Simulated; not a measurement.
**B2O3 (Cmc2_1), small polaron or free hole**

Question: is an added hole in B2O3 (Cmc2_1) a free carrier or a small polaron? The trial puts it on one O atom. The model is a cell of 80 host atoms; several levels of theory are compared, with their cost.

Method: plane-wave PAW DFT, PBEsol+U; relaxation of all atoms of a supercell at fixed charge in a uniform background; PAW set soft_1.

Report form: the programs' logs are mostly left out.

## 1. The structure

The cell holds 80 atoms: 32 B and 48 O. Cell: a = 9.088 Å, b = 9.088 Å, c = 8.268 Å, α = 90.0°, β = 90.0°, γ = 61.2°. It derives from B2O3 (space group Cmc2_1). Nearest the centre at fractional (0.622, 0.378, 0.500): O56 at 0.00 Å, B12 at 1.63 Å, B73 at 1.63 Å, O48 at 2.37 Å, O49 at 2.37 Å, O9 at 2.41 Å, O68 at 2.41 Å, O17 at 2.44 Å. The cell carries charge +1.

The host's dielectric constants go in as inputs: (3.12, 2.97, 3.02) for the electrons alone, (6.34, 6.26, 6.28) with the ions, from a response run on this crystal (DFPT, PBEsol) at that run's own cell.

The cell's shortest repeat is 8.3 Å.

The centre named in tables marks the trial (one O atom), and distances without another origin count from it. The distances above are those of the displaced start.

## 2. Relaxation with the hole, PBEsol+U (8 eV)

U stands in for exact exchange at the cost of a semilocal run. Since the answer hangs on its value, the start is relaxed again for each U. U acts on O p 8.0 eV, through orthogonalised atomic orbitals. A carrier doesn't trap itself from the perfect lattice, where equivalent sites compete, so the atoms around the trial site start displaced and the spin starts there. The total moment is locked to that of one carrier.

Contents of qp1_M1_trap.U8relax/input.yaml:

```yaml
crystal:
  lattice:
    - [7.82436686, -4.62351441, 0.0]
    - [7.82436686, 4.62351441, 0.0]
    - [0.0, 0.0, 8.26785375]
  atoms:
    - { symbol: B, position: [0.003135, 0.161969, 0.283844] }
    - { symbol: B, position: [0.496865, 0.338031, 0.033844] }
    - { symbol: B, position: [0.161969, 0.003135, 0.033844] }
    - { symbol: B, position: [0.338031, 0.496865, 0.283844] }
    - { symbol: O, position: [0.377551, 0.122449, 0.250002] }
    - { symbol: O, position: [0.122449, 0.377551, 2.0e-06] }
    - { symbol: O, position: [0.460475, 0.330163, 0.209306] }
    - { symbol: O, position: [0.039525, 0.169837, 0.459306] }
    - { symbol: O, position: [0.330163, 0.460475, 0.459306] }
    - { symbol: O, position: [0.169837, 0.039525, 0.209306] }
    - { symbol: B, position: [0.003135, 0.161969, 0.783844] }
    - { symbol: B, position: [0.474125, 0.330864, 0.540012] }
    - { symbol: B, position: [0.161969, 0.003135, 0.533844] }
    - { symbol: B, position: [0.338031, 0.496865, 0.783844] }
    - { symbol: O, position: [0.377551, 0.122449, 0.750002] }
    - { symbol: O, position: [0.122449, 0.377551, 0.500002] }
    - { symbol: O, position: [0.460475, 0.330163, 0.709306] }
    - { symbol: O, position: [0.039525, 0.169837, 0.959306] }
    - { symbol: O, position: [0.330163, 0.460475, 0.959306] }
    - { symbol: O, position: [0.169837, 0.039525, 0.709306] }
    - { symbol: B, position: [0.003135, 0.661969, 0.283844] }
    - { symbol: B, position: [0.496865, 0.838031, 0.033844] }
    - { symbol: B, position: [0.161969, 0.503135, 0.033844] }
    - { symbol: B, position: [0.338031, 0.996865, 0.283844] }
    - { symbol: O, position: [0.377551, 0.622449, 0.250002] }
    - { symbol: O, position: [0.122449, 0.877551, 2.0e-06] }
    - { symbol: O, position: [0.460475, 0.830163, 0.209306] }
    - { symbol: O, position: [0.039525, 0.669837, 0.459306] }
    - { symbol: O, position: [0.330163, 0.960475, 0.459306] }
    - { symbol: O, position: [0.169837, 0.539525, 0.209306] }
    - { symbol: B, position: [0.003135, 0.661969, 0.783844] }
    - { symbol: B, position: [0.496865, 0.838031, 0.533844] }
    - { symbol: B, position: [0.161969, 0.503135, 0.533844] }
    - { symbol: B, position: [0.338031, 0.996865, 0.783844] }
    - { symbol: O, position: [0.377551, 0.622449, 0.750002] }
    - { symbol: O, position: [0.122449, 0.877551, 0.500002] }
    - { symbol: O, position: [0.460475, 0.830163, 0.709306] }
    - { symbol: O, position: [0.039525, 0.669837, 0.959306] }
    - { symbol: O, position: [0.330163, 0.960475, 0.959306] }
    - { symbol: O, position: [0.169837, 0.539525, 0.709306] }
    - { symbol: B, position: [0.503135, 0.161969, 0.283844] }
    - { symbol: B, position: [0.996865, 0.338031, 0.033844] }
    - { symbol: B, position: [0.661969, 0.003135, 0.033844] }
    - { symbol: B, position: [0.838031, 0.496865, 0.283844] }
    - { symbol: O, position: [0.877551, 0.122449, 0.250002] }
    - { symbol: O, position: [0.622449, 0.377551, 2.0e-06] }
    - { symbol: O, position: [0.960475, 0.330163, 0.209306] }
    - { symbol: O, position: [0.539525, 0.169837, 0.459306] }
    - { symbol: O, position: [0.830163, 0.460475, 0.459306] }
    - { symbol: O, position: [0.669837, 0.039525, 0.209306] }
    - { symbol: B, position: [0.503135, 0.161969, 0.783844] }
    - { symbol: B, position: [0.996865, 0.338031, 0.533844] }
    - { symbol: B, position: [0.661969, 0.003135, 0.533844] }
    - { symbol: B, position: [0.838031, 0.496865, 0.783844] }
    - { symbol: O, position: [0.877551, 0.122449, 0.750002] }
    - { symbol: O, position: [0.622449, 0.377551, 0.500002], spin: 1.0 }
    - { symbol: O, position: [0.960475, 0.330163, 0.709306] }
    - { symbol: O, position: [0.539525, 0.169837, 0.959306] }
    - { symbol: O, position: [0.830163, 0.460475, 0.959306] }
    - { symbol: O, position: [0.669837, 0.039525, 0.709306] }
    - { symbol: B, position: [0.503135, 0.661969, 0.283844] }
    - { symbol: B, position: [0.996865, 0.838031, 0.033844] }
    - { symbol: B, position: [0.661969, 0.503135, 0.033844] }
    - { symbol: B, position: [0.838031, 0.996865, 0.283844] }
    - { symbol: O, position: [0.877551, 0.622449, 0.250002] }
    - { symbol: O, position: [0.622449, 0.877551, 2.0e-06] }
    - { symbol: O, position: [0.960475, 0.830163, 0.209306] }
    - { symbol: O, position: [0.539525, 0.669837, 0.459306] }
    - { symbol: O, position: [0.830163, 0.960475, 0.459306] }
    - { symbol: O, position: [0.669837, 0.539525, 0.209306] }
    - { symbol: B, position: [0.503135, 0.661969, 0.783844] }
    - { symbol: B, position: [0.996865, 0.838031, 0.533844] }
    - { symbol: B, position: [0.669136, 0.525875, 0.540012] }
    - { symbol: B, position: [0.838031, 0.996865, 0.783844] }
    - { symbol: O, position: [0.877551, 0.622449, 0.750002] }
    - { symbol: O, position: [0.622449, 0.877551, 0.500002] }
    - { symbol: O, position: [0.960475, 0.830163, 0.709306] }
    - { symbol: O, position: [0.539525, 0.669837, 0.959306] }
    - { symbol: O, position: [0.830163, 0.960475, 0.959306] }
    - { symbol: O, position: [0.669837, 0.539525, 0.709306] }
  host:
    repeats: [2, 2, 2]
    atoms:
      - { symbol: B, position: [0.00627, 0.323938, 0.567688] }
      - { symbol: B, position: [0.99373, 0.676062, 0.067688] }
      # ... 8 more atoms of the perfect host
total_charge: 1
basis:
  ecutwfc: 420
  xc_grid: 2
hamiltonian:
  xc: pbesol
  hubbard:
    sites: [{ species: O, l: p, u_eff: 8.0 }]
    projectors: ortho-atomic
  pseudopotentials: { kind: paw, paw: { folder: soft_1 }, xc_functional: pbe }
kpoints:
  mp_grid: { grid: [1, 1, 1] }
magnetization:
  spin_polarized: true
  initial_magnetization: 1
  spin_locking: { lock_magnetization: hard }
scf:
  occupations: { method: fixed }
  max_iter: 80
output:
  forces: true
  charged_corrections:
    epsilon: [3.12, 2.97, 3.02]
    static_epsilon: [6.34, 6.26, 6.28]
    defect_position: [0.622449, 0.377551, 0.500002]
relax:
  f_tol: 0.02
  max_steps: 60
  random_displacement: { amplitude: 0.02, seed: 7913 }
checkpoint:
  write: "../qp1_M1_trap.U8relax.run"
  compress: false
  write_wavefunctions: true
  write_every: 100000
```

Started as:

```console
> dft run input.yaml --threads 4 --pin off --max-ram 9420MiB --backend cpu --events-out ev --progress --plain --runs-dir out
```

The job ended after 3.9 min (4 threads of Arm Neoverse V1, shared host; peak memory 1.2 GiB; 15 min of CPU time).

Step by step:

| step | energy less that of the first step (eV) | largest force component (eV/Å) |
| --- | --- | --- |
| 1 | 0.0000 | 2.0492 |
| 2 | -0.9331 | 1.0990 |
| 3 | -0.6786 | 5.3188 |
| 4 | -1.4497 | 0.3158 |
| 5 | -1.4675 | 0.2641 |
| 6 | -1.4508 | 0.5029 |
| 7 | -1.4768 | 0.0909 |
| 8 | -1.4788 | 0.1704 |
| 9 | -1.4834 | 0.2576 |
| 10 | -1.4999 | 0.1504 |
| 11 | -1.2977 | 1.6193 |
| 12 | -1.5063 | 0.0671 |
| 13 | -1.5066 | 0.0650 |
| 14 | -1.5072 | 0.0109 |
| 15 | -1.5072 | 0.0109 |

Relaxation steps 3, 6, 11 were tried and not accepted.

The atoms that moved most (Å, from the sites as typed, ahead of the random displacement, the mean shift of all atoms taken out):

| atom | dx | dy | dz | length |
| --- | --- | --- | --- | --- |
| O56 | 0.000 | 0.028 | 0.185 | 0.187 |
| O25 | 0.000 | -0.092 | 0.063 | 0.112 |
| O35 | 0.000 | -0.102 | 0.022 | 0.105 |
| O76 | -0.008 | 0.078 | 0.050 | 0.093 |
| O16 | 0.008 | 0.078 | 0.050 | 0.093 |
| O36 | 0.000 | 0.081 | 0.041 | 0.091 |
| O75 | 0.010 | -0.074 | 0.042 | 0.086 |
| O15 | -0.010 | -0.074 | 0.042 | 0.086 |

The moves above count from the input, in which the atoms at the trial site were already displaced.

Neighbours of the ideal centre at the end:

| atom | distance (Å) |
| --- | --- |
| O56 | 0.186 |
| B12 | 1.573 |
| B73 | 1.578 |
| O48 | 2.336 |
| O49 | 2.341 |
| O9 | 2.427 |
| O68 | 2.430 |
| O17 | 2.466 |
| O80 | 2.469 |

Largest moments: 0.67 μB on O56, 0.02 μB on O17 and 0.02 μB on O80. The sizes of the moments in the atoms' spheres add to about 0.7 μB, shared by 1.2 atoms in effect, 99 % of it within 3.2 Å of the largest: the carrier is localised at or next to the trial site.

## 3. The states that it is compared with

Its energy has a meaning only beside the cell without the carrier and the carrier left in the undistorted cell, under the same functional.

Times on 4 threads of Arm Neoverse V1, shared host:

| charge | start | kind | largest moment on one atom (μB) | time |
| --- | --- | --- | --- | --- |
| 0 | ideal sites | relaxation | - | 21 s |
| +1 | the relaxed neutral cell | single point | 0.04 | 19 s |

Distances from O56, which holds the largest moment, without and with the hole:

| atom | without (Å) | with (Å) | change (Å) |
| --- | --- | --- | --- |
| B12 | 1.37 | 1.54 | 0.17 |
| B73 | 1.37 | 1.54 | 0.17 |
| O17 | 2.41 | 2.34 | -0.07 |
| O80 | 2.41 | 2.34 | -0.07 |

Among the unlike neighbours of O56, the distance changes most, or as much as any, to B12, from 1.37 to 1.54 Å.

(Part 1 of 2 ends here.)

[Logs are printed without paths, hosts, clocks, repeated set-up lines and the standing remarks that a program may print on its own settings, such as how far it seeks lower states.]

[Hosts, paths, dates, database ids (printed as entryN), source tags and the programs' standing remarks are cut or masked in the printed files.]

[For some hosts the program warned that the k-mesh of the response run may be too coarse for force constants and the static dielectric constant; such warnings are not shown here.]
